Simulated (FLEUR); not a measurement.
# Does RbMnF3 carry moments in FLEUR?, part 2 of 2

Aim: find out whether RbMnF3 carries moments when they start parallel, and what they gain.

FLEUR MaX-R8.1; PBE; all-electron FLAPW, Dirac cores, scalar-relativistic bands.

So far. Step 2 (Run 1 (ferro +)): After 18 cycles the largest moment stands at 4.65 μB. Step 3 (Order 2, typed as no spin polarisation): It lies 2884 meV a seeded atom over the first start.

## 4. A faulty input

An input with a fault is tried, to see how the program answers.

Input file inp.xml:

```
<?xml version="1.0" encoding="UTF-8" standalone="no"?>
<fleurInput fleurInputVersion="0.39">
   <comment>
      RbMnF3
   </comment>
   <calculationSetup>
      <cutoffs Kmax="4.26" Gmax="12.8" GmaxXC="12.8" numbands="0"/>
      <scfLoop itmax="100" minDistance="0.00002" maxIterBroyd="15" imix="Anderson" alpha="0.05" precondParam="0.0" spinf="2.0" sdNocoIR="T"/>
      <coreElectrons ctail="T" frcor="F" kcrel="0" coretail_lmax="0"/>
      <xcFunctional name="pbe" relativisticCorrections="F"/>
      <magnetism jspins="1" l_noco="T"/>
      <soc l_soc="F" theta="0.0" phi="0.0" spav="F"/>
      <expertModes spex="0" secvar="F"/>
      <geometryOptimization l_f="F" forcealpha="1.0" forcemix="BFGS" epsdisp="0.00001" epsforce="0.00001"/>
      <ldaU l_linMix="F" mixParam="0.05" spinf="1.0"/>
   </calculationSetup>
   <cell>
      <bzIntegration valenceElectrons="45.0" mode="hist" fermiSmearingEnergy="0.00293995">
         <kPointListSelection listName="default-1"/>
         <xi:include xmlns:xi="http://www.w3.org/2001/XInclude" href="kpts.xml"> </xi:include>
      </bzIntegration>
      <xi:include xmlns:xi="http://www.w3.org/2001/XInclude" href="sym.xml"> </xi:include>
      <bulkLattice scale="1.0">
         <bravaisMatrix>
            <row-1>    7.9982131745996679     0.0000000000000000     0.0000000000000000</row-1>
            <row-2>    0.0000000000000000     7.9982131745996679     0.0000000000000000</row-2>
            <row-3>    0.0000000000000000     0.0000000000000000     7.9982131745996679</row-3>
         </bravaisMatrix>
      </bulkLattice>
   </cell>
   <atomSpecies>
      <species name="Rubidium (Rb)" element="Rb" atomicNumber="37">
         <mtSphere radius="2.8" gridPoints="925" logIncrement="0.014"/>
         <atomicCutoffs lmax="10" lnonsphr="8"/>
         <electronConfig flipSpins="F">
            <coreConfig>(1s1/2) (2s1/2) (2p1/2) (2p3/2) (3s1/2) (3p1/2) (3p3/2) (3d3/2) (3d5/2)</coreConfig>
            <valenceConfig>(4s1/2) (4p1/2) (4p3/2) (5s1/2)</valenceConfig>
            <stateOccupation state="(5s1/2)" spinUp="0.500000" spinDown="0.500000"/>
         </electronConfig>
         <energyParameters s="5" p="5" d="4" f="4"/>
         <lo type="SCLO" l="0" n="4" eDeriv="0"/>
         <lo type="SCLO" l="1" n="4" eDeriv="0"/>
      </species>
      <species name="Manganese 4.501" element="Mn" atomicNumber="25">
         <mtSphere radius="2.49" gridPoints="823" logIncrement="0.015"/>
         <atomicCutoffs lmax="10" lnonsphr="8"/>
         <electronConfig flipSpins="F">
            <coreConfig>(1s1/2) (2s1/2) (2p1/2) (2p3/2)</coreConfig>
            <valenceConfig>(3s1/2) (3p1/2) (3p3/2) (4s1/2) (3d3/2) (3d5/2)</valenceConfig>
            <stateOccupation state="(3d3/2)" spinUp="1.7505" spinDown="0.2495"/>
            <stateOccupation state="(3d5/2)" spinUp="3.0" spinDown="0.0"/>
         </electronConfig>
         <energyParameters s="4" p="4" d="3" f="4"/>
         <lo type="SCLO" l="0" n="3" eDeriv="0"/>
         <lo type="SCLO" l="1" n="3" eDeriv="0"/>
      </species>
      <species name="Fluorine (F)" element="F" atomicNumber="9">
         <mtSphere radius="1.41" gridPoints="467" logIncrement="0.023"/>
         <atomicCutoffs lmax="6" lnonsphr="4"/>
         <electronConfig flipSpins="F">
            <coreConfig>(1s1/2)</coreConfig>
            <valenceConfig>(2s1/2) (2p1/2) (2p3/2)</valenceConfig>
            <stateOccupation state="(2p1/2)" spinUp="0.833333" spinDown="0.833333"/>
            <stateOccupation state="(2p3/2)" spinUp="1.666667" spinDown="1.666667"/>
         </electronConfig>
         <energyParameters s="2" p="2" d="3" f="4"/>
      </species>
   </atomSpecies>
   <atomGroups>
      <atomGroup species="Rubidium (Rb)">
         <relPos label="                   1">.0000000000 .0000000000 .0000000000</relPos>
         <force calculate="T" relaxXYZ="TTT"/>
      </atomGroup>
      <atomGroup species="Manganese 4.501">
         <relPos label="                   2">1.000/2.000 1.000/2.000 1.000/2.000</relPos>
         <force calculate="T" relaxXYZ="TTT"/>
      </atomGroup>
      <atomGroup species="Fluorine (F)">
         <relPos label="                   3">1.000/2.000 .0000000000 1.000/2.000</relPos>
         <relPos label="                   4">1.000/2.000 1.000/2.000 .0000000000</relPos>
         <relPos label="                   5">.0000000000 1.000/2.000 1.000/2.000</relPos>
         <force calculate="T" relaxXYZ="TTT"/>
      </atomGroup>
   </atomGroups>
   <output dos="F" band="F" slice="F">
      <bandDOS minEnergy="-.5*Htr" maxEnergy="0.5*Htr" sigma="0.015" storeEVData="T"/>
      <plotting iplot="0" polar="F">
         <plot TwoD="T" vec1="  1.0  0.0  0.0" vec2="  0.0  1.0  0.0" vec3="  0.0  0.0  1.0" zero="  0.0  0.0  0.0" file="plot"/>
      </plotting>
      <moessbauerParams electricFieldGradient="F" isomerShift="F" coreHyperfine="F" valenceHyperfine="F"/>
   </output>
</fleurInput>
```

Input file crystal.txt:

```
RbMnF3
&input film=F cartesian=F /
4.23247214000  0.00000000000  0.00000000000
0.00000000000  4.23247214000  0.00000000000
0.00000000000  0.00000000000  4.23247214000
1.8897261246
1.0 1.0 1.0

5
37 0.00000000000  0.00000000000  0.00000000000
25 0.50000000000  0.50000000000  0.50000000000 : 4.501
9 0.50000000000  0.00000000000  0.50000000000
9 0.50000000000  0.50000000000  0.00000000000
9 0.00000000000  0.50000000000  0.50000000000

&kpt div1=6 div2=6 div3=6 gamma=T /
```

Launch:

```
$ OMP_NUM_THREADS=1 inpgen -f crystal.txt > inpgen.log  # inp.xml is then edited as shown
$ OMP_NUM_THREADS=1 mpirun -n 4 fleur_MPI > fleur.log
```

Output:

```text
Welcome to FLEUR        (www.flapw.de)
      MaX-Release 8.1          (www.max-centre.eu)
**************FLEUR-Error*****************
Error message: l_noco=T requires jspins=2
Error occurred in subroutine: fleurinput_postprocess
Error from PE:0/4
*****************************************

Memory (rank 0): 0.027 GB (peak 0.026 GB)
```

The job ended after 2.6 s (4 MPI ranks of Arm Neoverse N1, shared host; peak memory 0.1 GiB).

The program refused the input before any cycle.

The program's message: “l_noco=T requires jspins=2”

The fault in the input: non-collinear spins with one spin channel.

Non-collinear spins need jspins = 2.

## 5. Energies of the orders

Free energies are divided by the number of seeded atoms.

Orders:

```
               start    final state  typed order kept  energy over the lowest (meV a seeded atom)  largest sphere moment (μB)  net moment (μB a primitive cell)  mesh matched  CPU time (s)
             ferro +  ferromagnetic               yes                                           0                       4.653                                 5           yes         303.7
no spin polarisation   non-magnetic                 -                                        2884                           0                                 0           yes         191.9
```

## 6. What came out

| Item | Value |
| --- | --- |
| lower run | with moments |
| largest site spin moment | 4.65 μB |
| energy gained by spin polarisation | 2884 meV a seeded atom |

The crystal holds moments, up to 4.65 μB, and the spinless run lies 2884 meV a seeded atom higher. No antiferromagnetic order was tried, so the session says nothing on how the moments order.

[Logs and program files are shortened in this print: banners, set-up blocks, solver, clock and traceback lines can be left out without a mark of their own.]

[Logs are printed without paths, hosts, clocks, repeated set-up lines and the standing remarks that a program may print on its own settings, such as how far it seeks lower states.]

[Hosts, paths, dates, database ids (printed as entryN), source tags and the programs' standing remarks are cut or masked in the printed files.]

[Where a cell is said to come from a database of computed structures, the database is the Materials Project.]
